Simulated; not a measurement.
**Charge state 0 of Te_O in MgO (Fm-3m)**

Wanted: the geometry of Te_O at charge 0 in MgO (Fm-3m), and the states that it brings. We take a cell of 54 host atoms with 1 O taken out and 1 Te put in.

Main program and level: unnamed code; plane-wave PAW DFT, r2SCAN; relaxation and single points of a defect supercell.

## (1) Starting point

The cell holds 54 atoms: 27 Mg, 26 O and 1 Te. Its edges and angles: a = 8.925 Å, b = 8.925 Å, c = 8.925 Å, α = 60.0°, β = 60.0°, γ = 60.0°. It derives from MgO (space group Fm-3m). Nearest the centre at fractional (0.500, 0.500, 0.500): Te28 at 0.00 Å, Mg51 at 2.10 Å, Mg47 at 2.10 Å, Mg35 at 2.10 Å, Mg45 at 2.10 Å, Mg29 at 2.10 Å, Mg33 at 2.10 Å, O30 at 2.98 Å.

Known beforehand: the electronic dielectric constant, 3.24, and the static one, 10.37, from a response run on this crystal (DFPT, PBEsol) at that run's own cell.

The cell's shortest repeat is 8.9 Å.

## (2) Relaxing the atoms, r2SCAN

Random displacements of about 0.05 Å break the site symmetry at the start, so that the relaxation can reach a distorted minimum if there is one. Forces are taken at one point at (¼, ¼, ¼).

q0.relax/input.yaml reads:

```yaml
crystal:
  lattice:
    - [0.0, 6.31124291, 6.31124291]
    - [6.31124291, 0.0, 6.31124291]
    - [6.31124291, 6.31124291, 0.0]
  atoms:
    - { symbol: Mg, position: [0.0, 0.0, 0.0] }
    - { symbol: O, position: [0.16666667, 0.16666667, 0.16666667] }
    - { symbol: Mg, position: [0.0, 0.0, 0.33333333] }
    - { symbol: O, position: [0.16666667, 0.16666667, 0.5] }
    - { symbol: Mg, position: [0.0, 0.0, 0.66666667] }
    - { symbol: O, position: [0.16666667, 0.16666667, 0.83333333] }
    - { symbol: Mg, position: [0.0, 0.33333333, 0.0] }
    - { symbol: O, position: [0.16666667, 0.5, 0.16666667] }
    - { symbol: Mg, position: [0.0, 0.33333333, 0.33333333] }
    - { symbol: O, position: [0.16666667, 0.5, 0.5] }
    - { symbol: Mg, position: [0.0, 0.33333333, 0.66666667] }
    - { symbol: O, position: [0.16666667, 0.5, 0.83333333] }
    - { symbol: Mg, position: [0.0, 0.66666667, 0.0] }
    - { symbol: O, position: [0.16666667, 0.83333333, 0.16666667] }
    - { symbol: Mg, position: [0.0, 0.66666667, 0.33333333] }
    - { symbol: O, position: [0.16666667, 0.83333333, 0.5] }
    - { symbol: Mg, position: [0.0, 0.66666667, 0.66666667] }
    - { symbol: O, position: [0.16666667, 0.83333333, 0.83333333] }
    - { symbol: Mg, position: [0.33333333, 0.0, 0.0] }
    - { symbol: O, position: [0.5, 0.16666667, 0.16666667] }
    - { symbol: Mg, position: [0.33333333, 0.0, 0.33333333] }
    - { symbol: O, position: [0.5, 0.16666667, 0.5] }
    - { symbol: Mg, position: [0.33333333, 0.0, 0.66666667] }
    - { symbol: O, position: [0.5, 0.16666667, 0.83333333] }
    - { symbol: Mg, position: [0.33333333, 0.33333333, 0.0] }
    - { symbol: O, position: [0.5, 0.5, 0.16666667] }
    - { symbol: Mg, position: [0.33333333, 0.33333333, 0.33333333] }
    - { symbol: Te, position: [0.5, 0.5, 0.5] }
    - { symbol: Mg, position: [0.33333333, 0.33333333, 0.66666667] }
    - { symbol: O, position: [0.5, 0.5, 0.83333333] }
    - { symbol: Mg, position: [0.33333333, 0.66666667, 0.0] }
    - { symbol: O, position: [0.5, 0.83333333, 0.16666667] }
    - { symbol: Mg, position: [0.33333333, 0.66666667, 0.33333333] }
    - { symbol: O, position: [0.5, 0.83333333, 0.5] }
    - { symbol: Mg, position: [0.33333333, 0.66666667, 0.66666667] }
    - { symbol: O, position: [0.5, 0.83333333, 0.83333333] }
    - { symbol: Mg, position: [0.66666667, 0.0, 0.0] }
    - { symbol: O, position: [0.83333333, 0.16666667, 0.16666667] }
    - { symbol: Mg, position: [0.66666667, 0.0, 0.33333333] }
    - { symbol: O, position: [0.83333333, 0.16666667, 0.5] }
    - { symbol: Mg, position: [0.66666667, 0.0, 0.66666667] }
    - { symbol: O, position: [0.83333333, 0.16666667, 0.83333333] }
    - { symbol: Mg, position: [0.66666667, 0.33333333, 0.0] }
    - { symbol: O, position: [0.83333333, 0.5, 0.16666667] }
    - { symbol: Mg, position: [0.66666667, 0.33333333, 0.33333333] }
    - { symbol: O, position: [0.83333333, 0.5, 0.5] }
    - { symbol: Mg, position: [0.66666667, 0.33333333, 0.66666667] }
    - { symbol: O, position: [0.83333333, 0.5, 0.83333333] }
    - { symbol: Mg, position: [0.66666667, 0.66666667, 0.0] }
    - { symbol: O, position: [0.83333333, 0.83333333, 0.16666667] }
    - { symbol: Mg, position: [0.66666667, 0.66666667, 0.33333333] }
    - { symbol: O, position: [0.83333333, 0.83333333, 0.5] }
    - { symbol: Mg, position: [0.66666667, 0.66666667, 0.66666667] }
    - { symbol: O, position: [0.83333333, 0.83333333, 0.83333333] }
  host:
    repeats: [3, 3, 3]
    atoms:
      - { symbol: Mg, position: [0.0, 0.0, 0.0] }
      - { symbol: O, position: [0.5, 0.5, 0.5] }
basis:
  ecutwfc: 500
  xc_grid: 2
hamiltonian:
  xc: r2scan
  pseudopotentials: { kind: paw, paw: { folder: soft_1 } }
kpoints:
  mp_grid: { grid: [1, 1, 1], shift: [0.25, 0.25, 0.25] }
scf:
  occupations: { method: fixed }
  max_iter: 60
output:
  forces: true
  charged_corrections:
    epsilon: 3.24
    static_epsilon: 10.37
    defect_position: [0.5, 0.5, 0.5]
relax:
  f_tol: 0.02
  max_steps: 80
  random_displacement: { amplitude: 0.05, seed: 9763 }
checkpoint:
  write: "../q0.relax.run"
  compress: false
  write_wavefunctions: true
  write_every: 100000
```

Run with:

```
dft run input.yaml --threads 4 --pin off --max-ram 7536MiB --backend cpu --events-out ev --progress --plain --runs-dir out
```

Numbers of over 12 decimals in the logs are rounded to 6 here.

What it wrote:

```text
[... repeated set-up lines and file paths are left out, and long positions are rounded to six places ...]
Engine: dft, aarch64-unknown-linux-gnu
Pseudopotentials: kind: paw
Pseudopotential: Mg, paw, valence charge 10, recommended cutoff 500 eV (meta_gga), soft_1/Mg.paw
Pseudopotential: O, paw, valence charge 6, recommended cutoff 500 eV (meta_gga), soft_1/O.paw
Pseudopotential: Te, paw, valence charge 16, recommended cutoff 500 eV (meta_gga), soft_1/Te.paw
Functional definition: r2SCAN
  parameter k0 = 0.174
  parameter k1 = 0.065
  parameter a1 = 4.9479
  exchange = r2scan_x(k0 = k0, k1 = k1, a1 = a1)
  correlation = r2scan_c
Crystal: 54 atoms, lattice volume = 502.776 Å³
Basis set: ecut = 500 eV, 12675 PW (Γ), exchange–correlation on 144×144×144 points (8 copies of the dense FFT grid, shifted against one another)
Bands: 275, of which v1, the nominal top of the filled ones, is band 221 counted from 1 (220 counted from 0)
Symmetry: 1 space group operations
k-points: 1
Non-local potential: Mg, projectors of the file, l = 0: 3, l = 1: 2, l = 2: 1
Non-local potential: O, projectors of the file, l = 0: 2, l = 1: 2, l = 2: 1
Non-local potential: Te, projectors of the file, l = 0: 2, l = 1: 2, l = 2: 2, l = 3: 1
PAW form: soft (Blöchl's): semilocal exchange-correlation on the pseudo side does not see the compensation charge
PAW frozen core: Mg, regenerated for the run's functional (the file was generated under x = pbe(κ = 0.804, μ = 0.219515), c = pbe(β = 0.066725))
PAW frozen core: O, regenerated for the run's functional (the file was generated under x = pbe(κ = 0.804, μ = 0.219515), c = pbe(β = 0.066725))
PAW frozen core: Te, regenerated for the run's functional (the file was generated under x = pbe(κ = 0.804, μ = 0.219515), c = pbe(β = 0.066725))
PAW one-centre angular grid: Mg, 302 points (default); XC on 224 Gauss nodes
PAW one-centre angular grid: O, 302 points (default); XC on 160 Gauss nodes
PAW one-centre angular grid: Te, 590 points (default); XC on 160 Gauss nodes
Initial density: superposition of atomic densities (chi_scale 0.1, normalization cell, long waves kept (reshape's long-wave potential 0.46 eV rms))
Initial wavefunctions: pseudopotential atomic-orbital guess
Functional: x = r2scan, c = r2scan; τ floored in thin density (d = 2e-4 eV/Å³)
SCF iter   1: F=—  HF=-73852.164456 eV  |F-HF|=—  |Δ(HF+E_count)|=         —  Δρ=7.90e-2  dr2=2.51e1  dr2_τ=1.74e0  ethr=3.10e-3  ⟨swp⟩=7.0  Hψ=848  notcnv=0  defer=50
preconditioner: auto → Resta (q_TF=auto, 2.670 Å⁻¹)  ε∞=3.1  [insulator: Δε(μ)=5.393 eV  Ē_g=16.747 eV  n_scr=168 (ndim 8)  ℏωp=24.3 eV  f_vac=0.000  ε∞_Penn≈3.1]
SCF iter   2: F=—  HF=-73857.119993 eV  |F-HF|=—  |Δ(HF+E_count)|=    4.96e0  Δρ=4.04e-2  dr2=7.51e0  dr2_τ=2.33e-1  ethr=3.10e-3  ⟨swp⟩=4.0  Hψ=499  notcnv=0  defer=50
SCF iter   3: F=—  HF=-73859.839612 eV  |F-HF|=—  |Δ(HF+E_count)|=    2.72e0  Δρ=1.20e-2  dr2=4.50e-1  dr2_τ=7.09e-2  ethr=1.70e-3  ⟨swp⟩=5.0  Hψ=501  notcnv=0  defer=52
SCF iter   4: F=—  HF=-73859.937797 eV  |F-HF|=—  |Δ(HF+E_count)|=   9.82e-2  Δρ=3.54e-3  dr2=5.63e-2  dr2_τ=7.31e-3  ethr=1.02e-4  ⟨swp⟩=4.0  Hψ=390  notcnv=0  defer=52
SCF iter   5: F=—  HF=-73859.941249 eV  |F-HF|=—  |Δ(HF+E_count)|=   3.45e-3  Δρ=9.85e-4  dr2=3.08e-3  dr2_τ=2.31e-4  ethr=1.27e-5  ⟨swp⟩=3.0  Hψ=338  notcnv=0  defer=52
SCF iter   6: F=—  HF=-73859.944753 eV  |F-HF|=—  |Δ(HF+E_count)|=   3.50e-3  Δρ=3.39e-4  dr2=3.86e-4  dr2_τ=5.11e-5  ethr=6.98e-7  ⟨swp⟩=2.0  Hψ=390  notcnv=0  defer=52
SCF iter   7: F=—  HF=-73859.944716 eV  |F-HF|=—  |Δ(HF+E_count)|=   3.74e-5  Δρ=8.19e-5  dr2=2.29e-5  dr2_τ=2.94e-6  ethr=8.73e-8  ⟨swp⟩=2.0  Hψ=342  notcnv=0  defer=52
SCF iter   8: F=-73859.944723 eV  HF=-73859.944723 eV  |F-HF|=3.02e-8  |Δ(HF+E_count)|=   6.55e-6  Δρ=1.65e-5  dr2=1.05e-6  dr2_τ=9.77e-8  ethr=2.26e-9  ⟨swp⟩=4.0  Hψ=834  notcnv=0
SCF 1 converged in 8 iterations: F = -73859.944723 eV  dr2 = 1.05e-6
  greatest PAW one-centre occupation: 1.000 electrons in one spin orbital (limit 2), on the Mg atom at site 32 (counted from 0), in its partial waves of l = 0
relax step   1: F+E_penalty+E_count = -73859.94472260 eV  Δ(F+E_penalty+E_count) = +0.000e0 eV  max|allowed force component| = 1.228e1 eV/Å  Δτ_max = 0.0000 Å  (8 SCF iters, dr2 threshold 1.00e-5 eV, accepted)
[... the SCF cycles and remarks between the steps are left out from here to the last step ...]
relax step   2: F+E_penalty+E_count = -73866.77842626 eV  Δ(F+E_penalty+E_count) = -6.834e0 eV  max|allowed force component| = 4.130e0 eV/Å  Δτ_max = 0.1949 Å  (6 SCF iters, dr2 threshold 1.00e-4 eV, accepted)
relax step   3: F+E_penalty+E_count = -73868.56913462 eV  Δ(F+E_penalty+E_count) = -1.791e0 eV  max|allowed force component| = 9.883e-1 eV/Å  Δτ_max = 0.1867 Å  (6 SCF iters, dr2 threshold 1.00e-4 eV, accepted)
relax step   4: F+E_penalty+E_count = -73868.91403017 eV  Δ(F+E_penalty+E_count) = -3.449e-1 eV  max|allowed force component| = 5.866e-1 eV/Å  Δτ_max = 0.0404 Å  (5 SCF iters, dr2 threshold 6.10e-5 eV, accepted)
relax step   5: F+E_penalty+E_count = -73869.10762549 eV  Δ(F+E_penalty+E_count) = -1.936e-1 eV  max|allowed force component| = 2.142e-1 eV/Å  Δτ_max = 0.0476 Å  (5 SCF iters, dr2 threshold 2.15e-5 eV, accepted)
relax step   6: F+E_penalty+E_count = -73869.11621568 eV  Δ(F+E_penalty+E_count) = -8.590e-3 eV  max|allowed force component| = 7.062e-3 eV/Å  Δτ_max = 0.0074 Å  (4 SCF iters, dr2 threshold 6.11e-6 eV, accepted)
iter 1 solved again at ethr=2.67e-10 eV; its pass at ethr=3.10e-3 eV (dr2=1.18e-6 eV) is discarded
SCF iter   1: F=—  HF=-73869.116215 eV  |F-HF|=—  |Δ(HF+E_count)|=         —  Δρ=2.14e-5  dr2=1.18e-6  dr2_τ=1.51e-7  ethr=2.67e-10  ⟨swp⟩=1.0  Hψ=675  notcnv=0  defer=52
SCF iter   2: F=—  HF=-73869.116216 eV  |F-HF|=—  |Δ(HF+E_count)|=   5.97e-7  Δρ=1.17e-5  dr2=4.14e-7  dr2_τ=1.97e-8  ethr=2.67e-10  ⟨swp⟩=2.0  Hψ=311  notcnv=0  defer=52
SCF iter   3: F=-73869.116216 eV  HF=-73869.116216 eV  |F-HF|=1.12e-8  |Δ(HF+E_count)|=   1.28e-7  Δρ=2.57e-6  dr2=2.57e-8  dr2_τ=3.10e-9  ethr=2.26e-11  ⟨swp⟩=2.0  Hψ=842  notcnv=0
SCF 7 converged in 3 iterations: F = -73869.116216 eV  dr2 = 2.57e-8
relax step   7: F+E_penalty+E_count = -73869.11621587 eV  Δ(F+E_penalty+E_count) = -1.905e-7 eV  max|allowed force component| = 7.110e-3 eV/Å  Δτ_max = 0.0000 Å  (3 SCF iters, accepted)
NSCF: frozen V_eff on 1 k-points
the band table was solved once a step of the walk had ended and its energy, with any forces and stress, was formed, with the checks that follow a solve (1149 applications of the Hamiltonian). They found nothing against the state; [...]
iter 1 solved again at ethr=5.89e-12 eV; its pass at ethr=3.10e-3 eV (dr2=2.60e-8 eV) is discarded
SCF iter   1: F=—  HF=-73869.116216 eV  |F-HF|=—  |Δ(HF+E_count)|=         —  Δρ=2.57e-6  dr2=2.57e-8  dr2_τ=3.10e-9  ethr=5.89e-12  ⟨swp⟩=1.0  Hψ=766  notcnv=0
SCF iter   2: F=-73869.116216 eV  HF=-73869.116216 eV  |F-HF|=1.06e-9  |Δ(HF+E_count)|=   2.18e-9  Δρ=9.57e-7  dr2=5.08e-9  dr2_τ=4.15e-10  ethr=5.81e-12  ⟨swp⟩=3.0  Hψ=608  notcnv=0
SCF 8 converged in 2 iterations: F = -73869.116216 eV  dr2 = 5.08e-9
NSCF: frozen V_eff on 1 k-points
the band table was solved once a step of the walk had ended and its energy, with any forces and stress, was formed, with the checks that follow a solve (812 applications of the Hamiltonian). They found nothing against the state; [...]
SCF converged after 2 iterations
Free energy (F): -73869.116216 eV
Harris-Foulkes:  -73869.116216 eV  (|F-HF|=1.06e-9)
Internal energy: -73869.116216 eV  (E = F + TS)
E sigma→0 (E₀):  -73869.116216 eV
Fermi energy:    10.099231 eV
--- Per-component energies (eV) ---
  E_band       = -8405.022128
  E_kinetic    = 6645.114650
  E_local      = -46219.099999  (includes V_loc(G=0)·N_el)
  E_nonlocal   = 6685.351951
  E_hartree    = 15625.573377
  E_xc         = -2719.247076
  E_vxc        = -3860.834269  (∫ρ·V_xc dr)
  E_paw        = -17203.544867  (= ΣΔE_a)
  E_vpaw       = -3151.320636  (= ΣTr[D̂ρ^β])
  E_aug_tail   = 0.007300  (compensation charges beyond the density's cutoff)
  E_vtau       = 244.612227  (kinetic-family band-sum trace: ∫τ·v_τ [+ j·A + Jᵃ·Aᵃ] dr)
  E_ewald      = -36682.018338
  E_core_change = -1.253214  (= ΣΔE_core)
  E_smearing   = -0.000000  (= −TS)
  E_closure    = -0.000000  (closes the sum)
  Σ components = -73869.116216   (vs F -73869.116216, Δ=0.00e0)
--- Forces (eV/Å), atoms counted from 1 ---
  atom   1  Mg    -0.00104763    -0.00095155     0.00053179
  atom   2  O      0.00411520     0.00550397     0.00438494
  [... 9 atoms left out ...]
  atom  12  O      0.00117812    -0.00075811     0.00035252
  [... 15 atoms left out ...]
  atom  28  Te    -0.00300521    -0.00164009     0.00148267
  atom  29  Mg    -0.00241690     0.00539094    -0.00109326
  atom  30  O     -0.00016785    -0.00123585    -0.00334723
  [... 1 atom left out ...]
  atom  32  O      0.00004641     0.00117859     0.00178101
  atom  33  Mg     0.00575973     0.00527567     0.00091540
  [... 1 atom left out ...]
  atom  35  Mg    -0.00198708    -0.00091754    -0.00057174
  [... 9 atoms left out ...]
  atom  45  Mg     0.00159002    -0.00294877     0.00442119
  [... 1 atom left out ...]
  atom  47  Mg     0.00542651    -0.00300991    -0.00350884
  [... 3 atoms left out ...]
  atom  51  Mg     0.00184267    -0.00384694    -0.00507234
  [... 3 atoms left out ...]
  max |Σ_I F_I| component: 1.23e-2 eV/Å
--- Band table (eV) ---
  k-point 0: bands = ["-66.7318", "-66.7311", "-66.7308", "-66.7305", [... 267 left out ...] "21.8319", "21.8325", "22.0233", "22.0244"]
--- Relaxed structure (7 steps of the walk, 7 accepted, 0 SCFs on fresh bases) ---
  F+E_penalty+E_count = -73869.11621587 eV   max|allowed force component| = 7.110e-3 eV/Å
  atoms:
    - { symbol: Mg, position: [7.530271178062266e-5, 0.000222, -0.000464] }
    - { symbol: O, position: [0.166257, 0.166378, 0.165628] }
    [... 9 atoms left out ...]
    - { symbol: O, position: [0.158016, 0.500223, 0.841574] }
    [... 15 atoms left out ...]
    - { symbol: Te, position: [0.500034, 0.500304, 0.499536] }
    - { symbol: Mg, position: [0.311209, 0.311634, 0.688257] }
    - { symbol: O, position: [0.500148, 0.500295, 0.841442] }
    [... 1 atom left out ...]
    - { symbol: O, position: [0.500084, 0.842256, 0.157398] }
    - { symbol: Mg, position: [0.311446, 0.688944, 0.310617] }
    [... 1 atom left out ...]
    - { symbol: Mg, position: [0.311284, 0.688993, 0.688292] }
    [... 9 atoms left out ...]
    - { symbol: Mg, position: [0.688837, 0.311353, 0.310943] }
    [... 1 atom left out ...]
    - { symbol: Mg, position: [0.689012, 0.311387, 0.688057] }
    [... 3 atoms left out ...]
    - { symbol: Mg, position: [0.688993, 0.688841, 0.310688] }
    [... 3 atoms left out ...]
```

Run time: 81 s. Hardware: 4 threads of Arm Neoverse V1, shared host; peak memory 1.5 GiB; 5.1 min of CPU time.

Relaxation path:

```
step  energy less that of the first step (eV)  largest force component (eV/Å)
   1                                   0.0000                         12.2763
   2                                  -6.8337                          4.1298
   3                                  -8.6244                          0.9883
   4                                  -8.9693                          0.5866
   5                                  -9.1629                          0.2142
   6                                  -9.1715                          0.0071
   7                                  -9.1715                          0.0071
```

The atoms that moved most (Å, from the sites as typed, ahead of the random displacement, the mean shift of all atoms taken out):

```
atom      dx      dy      dz  length
Mg35   0.279   0.000   0.000   0.279
Mg33  -0.001  -0.279   0.000   0.279
Mg51  -0.001   0.001   0.279   0.279
Mg47  -0.002   0.279   0.001   0.279
Mg29   0.001  -0.001  -0.279   0.279
Mg45  -0.278   0.001  -0.001   0.278
 O16   0.055  -0.055   0.000   0.078
 O12   0.055   0.000  -0.055   0.078
```

The largest force component ends at 0.0071 eV/Å, within the tolerance of 0.02 eV/Å. The energy fell by 9.17 eV, counted from the randomly displaced start.

Neighbours of Te28 at the end:

```
atom  distance (Å)
Mg35         2.382
Mg29         2.382
Mg51         2.382
Mg47         2.382
Mg33         2.383
Mg45         2.383
 O34         3.052
 O30         3.052
 O10         3.052
 O46         3.053
 O16         3.053
 O26         3.053
 O22         3.053
 O12         3.053
 O24         3.053
 O32         3.053
```

(Continued in part 2 of 2.)

[Logs are printed without paths, hosts, clocks, repeated set-up lines and the standing remarks that a program may print on its own settings, such as how far it seeks lower states.]

[Hosts, paths, dates, database ids (printed as entryN), source tags and the programs' standing remarks are cut or masked in the printed files.]

[A defect's name tells the site on which it was built; relaxed atoms can leave that site.]

[For some hosts the program warned that the k-mesh of the response run may be too coarse for force constants and the static dielectric constant; such warnings are not shown here.]
